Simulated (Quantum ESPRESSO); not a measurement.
# Bands by layer and vacuum level of monolayer GeS, strain +2 %, part 5 of 5

How far below the vacuum do the levels of monolayer GeS, strain +2 % lie, and where along the normal do they sit?

Quantum ESPRESSO 7.5; DFT, PBEsol, plane waves, ultrasoft GBRV pseudopotentials, scalar-relativistic.

So far, gap on the k-mesh (eV): step 3 (relaxation) 1.80; step 4 (self-consistent run) 1.73.

## Step 6: Projected DOS and spectra (continued)

The broadened DOS, unweighted empty DOS by E, zero at the valence-band maximum; read off at these points:

```csv
E (eV),"broadened DOS, unweighted empty DOS (states/eV/cell)"
-0.97,0
-0.67,0
-0.47,0
-0.17,0
0.03,0
0.13,0
0.33,0
0.63,3.6e-5
0.93,0.00188
1.13,0.0143
1.43,0.136
1.73,0.617
1.93,1.21
2.23,2.27
2.53,3.32
2.73,3.55
3.03,3.13
3.33,3.25
3.53,3.51
3.83,3.77
4.13,3.54
4.33,3.16
4.63,3.07
```

The spectra weight each projected shell by its atomic cross section (Dirac–Hartree–Slater) and angular factor, for linear light with the analyser at 54.7° from the polarisation. Broadening, on top of any smearing of the DOS itself: a Gaussian of 0.6 eV and a Lorentzian of 0.1 eV plus 0.05 times the binding energy (full widths). Each atom is damped by exp[−depth/(λ cos θ)], θ = 75° from the normal, λ from the universal curve. Curves are cut 10 eV under the photon energy, above any shell that the free atom's threshold puts out of reach, or at the lower edge of the window: 11.2 eV at 21.2 eV, 24.4 eV at 100 eV, 24.4 eV at 1486.7 eV, 24.4 eV at 5414.7 eV and 24.4 eV at 5950 eV. Dipole terms alone, which is rough above 3 keV; no background, satellites or final-state effects.

Share of each shell in the spectrum's area (%), by photon energy:

```csv
shell,21.2 eV,100 eV,1486.7 eV,5414.7 eV,5950 eV
Ge 3d,0.0,85.7,71.7,31.7,28.7
Ge 4s,0.1,1.5,7.9,31.8,34.2
Ge 4p,20.5,0.5,4.0,7.3,7.3
S 3s,0.0,3.2,9.8,24.2,25.0
S 3p,79.4,9.0,6.5,5.0,4.8
```

Cross sections used, in Mb an electron:

```csv
shell,21.2 eV,100 eV,1486.7 eV,5414.7 eV,5950 eV
Ge 3d,-,0.77,0.0019,1.5e-5,1.0e-5
Ge 4s,0.0022,0.047,7.4e-4,5.4e-5,4.3e-5
Ge 4p,0.73,0.016,3.6e-4,1.2e-5,8.9e-6
S 3s,-,0.12,9.8e-4,4.3e-5,3.4e-5
S 3p,1.1,0.13,2.5e-4,3.5e-6,2.5e-6
```

## Step 7: Bands by layer

The bands are solved at chosen points on the fixed potential, and their plane-wave coefficients give each state's share by layer.

Contents of bands.in:

```
&control
  calculation = 'bands'
  prefix = 'pes'
  outdir = './tmp'
  pseudo_dir = './pp'
  verbosity = 'high'
/
&system
  ibrav = 0
  nat = 4
  ntyp = 2
  ecutwfc = 40.0
  ecutrho = 200.0
  occupations = 'smearing'
  nbnd = 28
  smearing = 'fd'
  degauss = 0.00147
/
&electrons
  conv_thr = 2.4e-08
  mixing_beta = 0.3
  electron_maxstep = 120
  mixing_mode = 'local-TF'
  diago_full_acc = .true.
/
ATOMIC_SPECIES
Ge 72.6300 ge_pbesol_v1.4.uspp.F.UPF
S 32.0600 s_pbesol_v1.4.uspp.F.UPF
CELL_PARAMETERS angstrom
 3.718919830 0.000000000 0.000000000
 0.000000000 4.384978380 0.000000000
 0.000000000 0.000000000 17.681039080
ATOMIC_POSITIONS crystal
Ge 0.750000000 0.627025740 0.570646580
S 0.250000000 0.998374260 0.560065130
S 0.750000000 0.498374260 0.439934870
Ge 0.250000000 0.127025740 0.429353420
K_POINTS crystal
48
 0.50000000 0.00000000 0.00000000 1
 0.45833333 0.00000000 0.00000000 1
 0.41666667 0.00000000 0.00000000 1
 0.37500000 0.00000000 0.00000000 1
 0.33333333 0.00000000 0.00000000 1
 0.29166667 0.00000000 0.00000000 1
 ! [... 40 more points ...]
 0.50000000 0.08333333 0.00000000 1
 0.50000000 0.04166667 0.00000000 1
```

Run with:

```sh
> OMP_NUM_THREADS=1 mpirun -n 4 pw.x -nk 4 -in bands.in > bands.out
```

What it wrote:

```text
[banner, memory and clock lines left out]
Program PWSCF v.7.5 starts

          URL

     Atomic positions and unit cell read from directory:
     ./tmp/pes.save/

     Message from routine setup:
     using ibrav=0 with symmetry is DISCOURAGED, use correct ibrav instead

     G-vector sticks info

     bravais-lattice index     =            0
     lattice parameter (alat)  =       7.0277  a.u.
     unit-cell volume          =    1945.7573 (a.u.)^3
     number of atoms/cell      =            4
     number of atomic types    =            2
     number of electrons       =        40.00
     number of Kohn-Sham states=           28
     kinetic-energy cutoff     =      40.0000  Ry
     charge density cutoff     =     200.0000  Ry
     Exchange-correlation= SLA  PW   PSX  PSC
                           (   1   4  10   8   0   0   0)

     celldm(1)=   7.027740  celldm(2)=   0.000000  celldm(3)=   0.000000
     celldm(4)=   0.000000  celldm(5)=   0.000000  celldm(6)=   0.000000

     crystal axes: (cart. coord. in units of alat)
               a(1) = (   1.000000   0.000000   0.000000 )
               a(2) = (   0.000000   1.179100   0.000000 )
               a(3) = (   0.000000   0.000000   4.754348 )

     reciprocal axes: (cart. coord. in units 2 pi/alat)
               b(1) = (  1.000000  0.000000  0.000000 )
               b(2) = (  0.000000  0.848104  0.000000 )
               b(3) = (  0.000000  0.000000  0.210334 )

     PseudoPot. # 1 for Ge read from file:
     ./pp/ge_pbesol_v1.4.uspp.F.UPF
     Pseudo is Ultrasoft + core correction, Zval = 14.0
     Generated by new atomic code, or converted to UPF format
     Using radial grid of  873 points,  6 beta functions with:
                l(1) =   0
                l(2) =   0
                l(3) =   1
                l(4) =   1
                l(5) =   2
                l(6) =   2
     Q(r) pseudized with  8 coefficients,  rinner =    1.400   1.400   1.400
                                                       1.400   1.400

     PseudoPot. # 2 for S  read from file:
     ./pp/s_pbesol_v1.4.uspp.F.UPF
     Pseudo is Ultrasoft + core correction, Zval =  6.0
     Generated by new atomic code, or converted to UPF format
     Using radial grid of  907 points,  6 beta functions with:
                l(1) =   0
                l(2) =   0
                l(3) =   1
                l(4) =   1
                l(5) =   2
                l(6) =   2
     Q(r) pseudized with  8 coefficients,  rinner =    1.300   1.300   1.300
                                                       1.300   1.300

     atomic species   valence    mass     pseudopotential
     Ge               14.00    72.63000     Ge( 1.00)
     S                 6.00    32.06000     S ( 1.00)

      4 Sym. Ops. (no inversion) found ( 3 have fractional translation)

                                    s                        frac. trans.

      isym =  1     identity

 cryst.   s( 1) = (     1          0          0      )
                  (     0          1          0      )
                  (     0          0          1      )

 cart.    s( 1) = (  1.0000000  0.0000000  0.0000000 )
                  (  0.0000000  1.0000000  0.0000000 )
                  (  0.0000000  0.0000000  1.0000000 )

      isym =  2     180 deg rotation - cart. axis [0,1,0]

 cryst.   s( 2) = (    -1          0          0      )    f =(  0.0000000 )
                  (     0          1          0      )       (  0.5000000 )
                  (     0          0         -1      )       (  0.0000000 )

 cart.    s( 2) = ( -1.0000000  0.0000000  0.0000000 )    f =(  0.0000000 )
                  (  0.0000000  1.0000000  0.0000000 )       (  0.5895500 )
                  (  0.0000000  0.0000000 -1.0000000 )       (  0.0000000 )

      isym =  3     inv. 180 deg rotation - cart. axis [0,0,1]

 cryst.   s( 3) = (     1          0          0      )    f =(  0.5000000 )
                  (     0          1          0      )       (  0.5000000 )
                  (     0          0         -1      )       (  0.0000000 )

 cart.    s( 3) = (  1.0000000  0.0000000  0.0000000 )    f =(  0.5000000 )
                  (  0.0000000  1.0000000  0.0000000 )       (  0.5895500 )
                  (  0.0000000  0.0000000 -1.0000000 )       (  0.0000000 )

      isym =  4     inv. 180 deg rotation - cart. axis [1,0,0]

 cryst.   s( 4) = (    -1          0          0      )    f =(  0.5000000 )
                  (     0          1          0      )       (  0.0000000 )
                  (     0          0          1      )       (  0.0000000 )

 cart.    s( 4) = ( -1.0000000  0.0000000  0.0000000 )    f =(  0.5000000 )
                  (  0.0000000  1.0000000  0.0000000 )       (  0.0000000 )
                  (  0.0000000  0.0000000  1.0000000 )       (  0.0000000 )

   Cartesian axes

     site n.     atom                  positions (alat units)
         1        Ge     tau(   1) = (   0.7500000   0.7393261   2.7130524  )
         2        S      tau(   2) = (   0.2500000   1.1771831   2.6627445  )
         3        S      tau(   3) = (   0.7500000   0.5876331   2.0916035  )
         4        Ge     tau(   4) = (   0.2500000   0.1497761   2.0412956  )

   Crystallographic axes

     site n.     atom                  positions (cryst. coord.)
         1        Ge     tau(   1) = (  0.7500000  0.6270257  0.5706466  )
[...]
4        Ge     tau(   4) = (  0.2500000  0.1270257  0.4293534  )

     number of k points=    48  Fermi-Dirac smearing, width (Ry)=  0.0015
                       cart. coord. in units 2pi/alat
        k(    1) = (   0.5000000   0.0000000   0.0000000), wk =   0.0416667
        k(    2) = (   0.4583333   0.0000000   0.0000000), wk =   0.0416667
        k(    3) = (   0.4166667   0.0000000   0.0000000), wk =   0.0416667
        k(    4) = (   0.3750000   0.0000000   0.0000000), wk =   0.0416667
        k(    5) = (   0.3333333   0.0000000   0.0000000), wk =   0.0416667
        k(    6) = (   0.2916667   0.0000000   0.0000000), wk =   0.0416667
        k(    7) = (   0.2500000   0.0000000   0.0000000), wk =   0.0416667
        k(    8) = (   0.2083333   0.0000000   0.0000000), wk =   0.0416667
        k(    9) = (   0.1666667   0.0000000   0.0000000), wk =   0.0416667
        k(   10) = (   0.1250000   0.0000000   0.0000000), wk =   0.0416667
[...]
cryst. coord.
[...]
k(   44) = (   0.5000000   0.2083333   0.0000000), wk =   0.0416667
        k(   45) = (   0.5000000   0.1666667   0.0000000), wk =   0.0416667
        k(   46) = (   0.5000000   0.1250000   0.0000000), wk =   0.0416667
        k(   47) = (   0.5000000   0.0833333   0.0000000), wk =   0.0416667
        k(   48) = (   0.5000000   0.0416667   0.0000000), wk =   0.0416667

     Dense  grid:    92961 G-vectors     FFT dimensions: (  32,  40, 160)

     Smooth grid:    66443 G-vectors     FFT dimensions: (  30,  36, 135)

     Dynamical RAM for                 wfc:       3.55 MB

     Dynamical RAM for     wfc (w. buffer):       3.55 MB

     Dynamical RAM for           str. fact:       2.84 MB

     Dynamical RAM for           local pot:       0.00 MB

     Dynamical RAM for          nlocal pot:       9.13 MB

     Dynamical RAM for                qrad:       2.27 MB

     Dynamical RAM for          rho,v,vnew:       8.94 MB

     Dynamical RAM for           G-vectors:       5.83 MB

     Dynamical RAM for          h,s,v(r/c):       0.14 MB

     Dynamical RAM for          <psi|beta>:       0.03 MB

     Dynamical RAM for                 psi:       7.10 MB

     Dynamical RAM for                hpsi:       7.10 MB

     Dynamical RAM for                spsi:       7.10 MB

     Dynamical RAM for      wfcinit/wfcrot:       7.12 MB

     Dynamical RAM for           addusdens:      67.73 MB

     The potential is recalculated from file :
     ./tmp/pes.save/charge-density

     negative rho (up, down):  6.585E-05 0.000E+00
     Starting wfcs are   26 randomized atomic wfcs +    2 random wfcs

     Band Structure Calculation
     Davidson diagonalization with overlap

     Computing kpt #:     1  of    12 on this pool

     Computing kpt #:     2  of    12 on this pool

     Computing kpt #:     3  of    12 on this pool

     Computing kpt #:     4  of    12 on this pool

     Computing kpt #:     5  of    12 on this pool

     Computing kpt #:     6  of    12 on this pool

     Computing kpt #:     7  of    12 on this pool

     Computing kpt #:     8  of    12 on this pool

     Computing kpt #:     9  of    12 on this pool

     Computing kpt #:    10  of    12 on this pool

     Computing kpt #:    11  of    12 on this pool

     Computing kpt #:    12  of    12 on this pool

     ethr =  6.00E-11,  avg # of iterations = 39.4

     End of band structure calculation

          k = 0.5000 0.0000 0.0000 (  8390 PWs)   bands (ev):

   -25.7332 -25.7332 -25.7159 -25.7159 -25.6935 -25.6935 -25.6818 -25.6818
   -25.6644 -25.6644 -14.1529 -14.1529  -9.4838  -9.4838  -4.8430  -4.8430
    -3.8301  -3.8301  -2.5846  -2.5846   0.3351   0.3351   1.1888   1.1888
     2.3954   2.3954   5.3527   5.3527

          k = 0.4583 0.0000 0.0000 (  8400 PWs)   bands (ev):

   -25.7331 -25.7330 -25.7164 -25.7157 -25.6942 -25.6929 -25.6820 -25.6814
   -25.6649 -25.6641 -14.3304 -13.9945  -9.6579  -9.2556  -4.8957  -4.8452
    -3.8965  -3.7732  -2.5819  -2.5498   0.1847   0.5357   1.0476   1.4229
     2.1053   2.6953   5.1199   5.3977

          k = 0.4167 0.0000 0.0000 (  8368 PWs)   bands (ev):

   -25.7328 -25.7327 -25.7172 -25.7159 -25.6948 -25.6923 -25.6822 -25.6809
   -25.6655 -25.6639 -14.5175 -13.8647  -9.7709  -8.9825  -4.9818  -4.9058
    -3.9887  -3.7161  -2.5270  -2.5034   0.0922   0.7783   1.0175   1.7055
     1.8578   2.9908   4.8297   5.2311

          k = 0.3750 0.0000 0.0000 (  8356 PWs)   bands (ev):

   -25.7323 -25.7321 -25.7182 -25.7163 -25.6955 -25.6917 -25.6822 -25.6803
[...]
2.1018   3.2618   4.5507   4.9853

          k = 0.3333 0.0000 0.0000 (  8354 PWs)   bands (ev):

[...]
2.4854   3.4706   4.3245   4.7314

          k = 0.2917 0.0000 0.0000 (  8316 PWs)   bands (ev):

[...]
2.8756   3.5512   4.2004   4.4928

          k = 0.2500 0.0000 0.0000 (  8328 PWs)   bands (ev):

[...]
3.2277   3.4826   4.1707   4.2783

          k = 0.2083 0.0000 0.0000 (  8314 PWs)   bands (ev):

[...]
3.3516   3.4978   4.0927   4.1354

          k = 0.1667 0.0000 0.0000 (  8314 PWs)   bands (ev):

[...]
3.2193   3.7415   3.9392   4.0634

          k = 0.1250 0.0000 0.0000 (  8288 PWs)   bands (ev):

[...]
3.1046   3.8190   3.9795   4.0224

[...]
k = 0.5000 0.1767 0.0000 (  8342 PWs)   bands (ev):

[...]
2.8958   2.8958   5.1319   5.1319

          k = 0.5000 0.1414 0.0000 (  8340 PWs)   bands (ev):

[...]
2.4580   2.4580   5.2098   5.2098

          k = 0.5000 0.1060 0.0000 (  8342 PWs)   bands (ev):

[...]
2.4205   2.4205   5.2783   5.2783

          k = 0.5000 0.0707 0.0000 (  8362 PWs)   bands (ev):

[...]
-25.6644 -25.6644 -14.1400 -14.1400  -9.4676  -9.4676  -4.9622  -4.9622
    -3.9430  -3.9430  -2.5415  -2.5415   0.2715   0.2715   1.6170   1.6170
     2.4071   2.4071   5.3239   5.3239

          k = 0.5000 0.0353 0.0000 (  8374 PWs)   bands (ev):

   -25.7332 -25.7332 -25.7159 -25.7159 -25.6935 -25.6935 -25.6818 -25.6818
   -25.6644 -25.6644 -14.1496 -14.1496  -9.4797  -9.4797  -4.8738  -4.8738
    -3.8617  -3.8617  -2.5688  -2.5688   0.3002   0.3002   1.3144   1.3144
     2.3984   2.3984   5.3464   5.3464

     XML data file, pseudopotentials, collected wavefunctions

                                        0.00s GPU  (     556 calls)
```

Elapsed: 27 s, on 4 MPI ranks of Intel Xeon Platinum 8488C (Sapphire Rapids), shared host; 1.8 min of CPU time.

A(k,E), total over k along the path and E. Zero: valence-band maximum.

Ten even steps from '0' (0.02 eV⁻¹) to '9' (3.74 eV⁻¹), each cell a mean:
```
523244322332248987545544446966
254545433224566543554344631352
657423434555532125310000152136
453453233355334562000000015323
533312333212333310000000001566
111000000000010000000000000011
000000000000000000000000000000
000000111000110000000000000000
001123333322333342000000000000
345431111254224435411111112333
543233323322321101366666665445
111223455433332110111111111111
654332111112478854310000001356
333321111246556774552000135533
653344445653321143125323553356
235654444332100004311565335532
000123333210000001443455653100
000001221000000000135433210000
000002222200000000000000000000
000021000120000000000000000000
000210000012000000000000000000
002100000001200000000000000000
```
Columns: k along the path (Å⁻¹) from 0 to 3.12 (not evenly spaced); rows upwards: E (eV) from -6.83 to 4.12.

A(k,E), top over k along the path and E. Zero: valence-band maximum.

Values in eV⁻¹, 12 rows by 16 columns, each cell a mean:
```
0.46 0.40 0.44 0.38 0.30 0.29 0.38 0.76 0.84 0.59 0.57 0.53 0.53 0.46 0.67 0.56
0.56 0.59 0.37 0.31 0.35 0.54 0.53 0.38 0.35 0.39 0.11 0.07 0.09 0.32 0.24 0.47
0.46 0.28 0.24 0.29 0.30 0.23 0.27 0.35 0.33 0.07 0.03 0.03 0.03 0.05 0.32 0.50
0.08 0.07 0.05 0.07 0.07 0.05 0.06 0.07 0.06 0.04 0.03 0.02 0.02 0.03 0.05 0.07
0.08 0.14 0.28 0.32 0.31 0.25 0.26 0.25 0.32 0.20 0.06 0.05 0.05 0.06 0.08 0.08
0.53 0.50 0.35 0.25 0.26 0.42 0.37 0.29 0.21 0.39 0.53 0.52 0.53 0.54 0.54 0.52
0.36 0.29 0.28 0.35 0.35 0.26 0.35 0.47 0.36 0.24 0.17 0.16 0.15 0.14 0.18 0.35
0.37 0.29 0.24 0.21 0.24 0.36 0.45 0.52 0.63 0.47 0.45 0.17 0.13 0.40 0.46 0.39
0.26 0.40 0.44 0.43 0.42 0.35 0.19 0.06 0.07 0.31 0.17 0.46 0.53 0.39 0.37 0.26
0.03 0.05 0.11 0.31 0.28 0.07 0.03 0.02 0.02 0.08 0.35 0.39 0.36 0.20 0.05 0.03
0.01 0.04 0.22 0.14 0.14 0.21 0.04 0.01 0.01 0.02 0.03 0.04 0.03 0.02 0.02 0.01
0.01 0.19 0.08 0.02 0.02 0.09 0.21 0.03 0.01 0.01 0.01 0.01 0.01 0.01 0.01 0.01
```
Columns: k along the path (Å⁻¹) from 0 to 3.12 (not evenly spaced); rows upwards: E (eV) from -6.83 to 4.12.

A(k,E), middle over k along the path and E. Zero: valence-band maximum.

Ten even steps from '0' (0.00 eV⁻¹) to '9' (0.74 eV⁻¹), each cell a mean:
```
312145322332135654445555444744
132445433223454422554445731231
436323434664321115310000163124
342352233345222352000000016312
433311222112322210000000001554
111000000000000000000000000111
000000000000000000000000000000
000000111000010000000000000000
000123333311233442000000000000
334421001144235534311111111233
542222111212331101245555544345
221111232222332211111111111112
764221100113689965410000001367
345421111257668996662000136644
975456656765531154125312553479
347876555443100015311465336853
001234443210000001543566774100
000001221000000000145543210000
000001212100000000000000000000
000011000110000000000000000000
000100000011000000000000000000
001000000001200000000000000000
```
Columns: k along the path (Å⁻¹) from 0 to 3.12 (not evenly spaced); rows upwards: E (eV) from -6.83 to 4.12.

Peaks of A(k,E) at the labelled points: for each region the eleven nearest the zero at most, each over 6 % of that point's highest, and the highest may be left out; weight and spread sum the levels within three half widths or 0.3 eV, so near peaks share levels. Peaks of the spectral function, the first 40 of 75 rows:

```csv
point,weight on,E (eV),A (1/eV),weight near the peak,rms spread of levels (eV)
X,total,-3.19,3.338,2,0
X,total,-2.19,3.393,2,0
X,total,-0.93,3.314,2,0
X,total,1.99,3.405,2,0
X,total,2.83,3.448,2,0
X,total,4.05,3.305,2,0
X,top,-3.19,0.754,0.449,0
X,top,-2.19,0.831,0.488,0
X,top,-0.93,1,0.608,0
X,top,1.99,0.987,0.581,0
X,top,2.83,0.963,0.556,0
X,top,4.05,1.015,0.616,0
X,middle,-3.19,0.958,0.58,0
X,middle,-2.19,0.824,0.486,0
X,middle,-0.93,0.629,0.376,0
X,middle,1.99,0.487,0.284,0
X,middle,2.83,0.517,0.301,0
X,middle,4.05,0.459,0.277,0
Γ,total,-4.85,1.764,1,0
Γ,total,-4.07,1.928,1,0
Γ,total,-3.45,2.143,2,0.199
Γ,total,-3.07,2.071,2,0.199
Γ,total,-1.51,2.912,2,0.073
Γ,total,-0.01,1.708,1,0
Γ,total,2.01,1.812,1,0
Γ,total,2.69,1.913,1,0
Γ,total,3.41,1.914,1,0
Γ,top,-4.85,0.538,0.308,0
Γ,top,-4.07,0.592,0.321,0
Γ,top,-3.45,0.468,0.409,0.199
Γ,top,-3.07,0.432,0.409,0.199
Γ,top,-1.49,0.805,0.552,0.073
Γ,top,-0.01,0.595,0.354,0
Γ,top,2.01,0.576,0.329,0
Γ,top,2.69,0.436,0.216,0
Γ,top,3.41,0.502,0.266,0
Γ,middle,-4.85,0.294,0.16,0
Γ,middle,-4.07,0.434,0.227,0
Γ,middle,-3.45,0.543,0.498,0.199
Γ,middle,-3.07,0.483,0.498,0.199
```

States with weight above 0.08 nearest the zero at X of the zone, within the window kept, -7.0 to 4.2 eV (levels that the program groups as degenerate share a row):

```csv
E (eV),"weight, total","weight, top","weight, middle"
-3.19,2.00,0.45,0.58
-2.18,2.00,0.49,0.49
-0.93,2.00,0.61,0.38
1.99,2.00,0.58,0.28
2.84,2.00,0.56,0.30
4.05,2.00,0.62,0.28
```

States with weight above 0.08 nearest the zero at Γ of the zone, within the window kept, -7.0 to 4.2 eV (levels that the program groups as degenerate share a row):

```csv
E (eV),"weight, total","weight, top","weight, middle"
-4.84,1.00,0.31,0.16
-4.08,1.00,0.32,0.23
-3.45,1.00,0.21,0.27
-3.05,1.00,0.20,0.23
-1.57,1.00,0.26,0.11
-1.42,1.00,0.29,0.10
0.00,1.00,0.35,0.21
2.00,1.00,0.33,0.14
2.70,1.00,0.22,0.25
3.41,1.00,0.27,0.17
```

States with weight above 0.08 nearest the zero at Y of the zone, within the window kept, -7.0 to 4.2 eV (levels that the program groups as degenerate share a row):

```csv
E (eV),"weight, total","weight, top","weight, middle"
-2.46,2.00,0.61,0.57
-2.10,2.00,0.43,0.38
-0.43,2.00,0.48,0.46
2.22,2.00,0.61,0.23
3.63,2.00,0.55,0.30
3.94,2.00,0.63,0.28
```

States with weight above 0.08 nearest the zero at S of the zone, within the window kept, -7.0 to 4.2 eV (levels that the program groups as degenerate share a row):

```csv
E (eV),"weight, total","weight, top","weight, middle"
-4.31,2.00,0.47,0.47
-3.57,2.00,0.55,0.35
-1.13,2.00,0.69,0.36
3.69,2.00,0.59,0.44
```

## Step 8: Results

```yaml
ionisation_potential: 5.16 eV
electron_affinity_kohn_sham: 3.43 eV
```

What this shows: The valence top of monolayer GeS, strain +2 % lies 5.16 eV below the vacuum and the lowest empty level 3.43 eV. The gap on the path is indirect, from Γ to a point between X and Γ. The scalar-relativistic gap is 0.67 eV wider than in the crystal as given, the usual direction, since the bands that disperse along the stacking narrow in few sheets; relaxation of the sheet may add to it. At 21.2 eV the valence spectrum has its highest listed peaks within 10.8 eV at 0.8 eV (S 3p), 2.3 eV (S 3p), 3.4 eV (S 3p) and 7.7 eV (S 3p). At 1486.7 eV the valence spectrum has its highest listed peaks within 13 eV at 0.8 eV (mixed, Ge 4s leading), 2.4 eV (S 3p), 3.4 eV (S 3p), 7.7 eV (Ge 4s) and 12.4 eV (S 3s). The shell named is the one with most of the intensity, cross sections included, not always the one with most states there. In the main run, from 1486.7 eV towards hard X-rays the Ge 4s share grows by 26 points, as its cross section falls more slowly with photon energy than those of the shells it gains on. The strain counts from the parent's lattice, not from this functional's own. Semilocal functionals put filled localised shells such as Ge 3d too near the top of the filled states. The affinity uses the Kohn–Sham gap, which is too small, so the true affinity is lower and the true ionisation potential usually higher.

[Logs are printed without paths, hosts, clocks, repeated set-up lines and the standing remarks that a program may print on its own settings, such as how far it seeks lower states.]

[Hosts, paths, dates, database ids (printed as entryN), source tags and the programs' standing remarks are cut or masked in the printed files.]

[Maps of the electrostatic potential energy from the unnamed code leave out the sawtooth potential of an applied field or a dipole correction, so their vacuum need not be flat; work functions include it.]
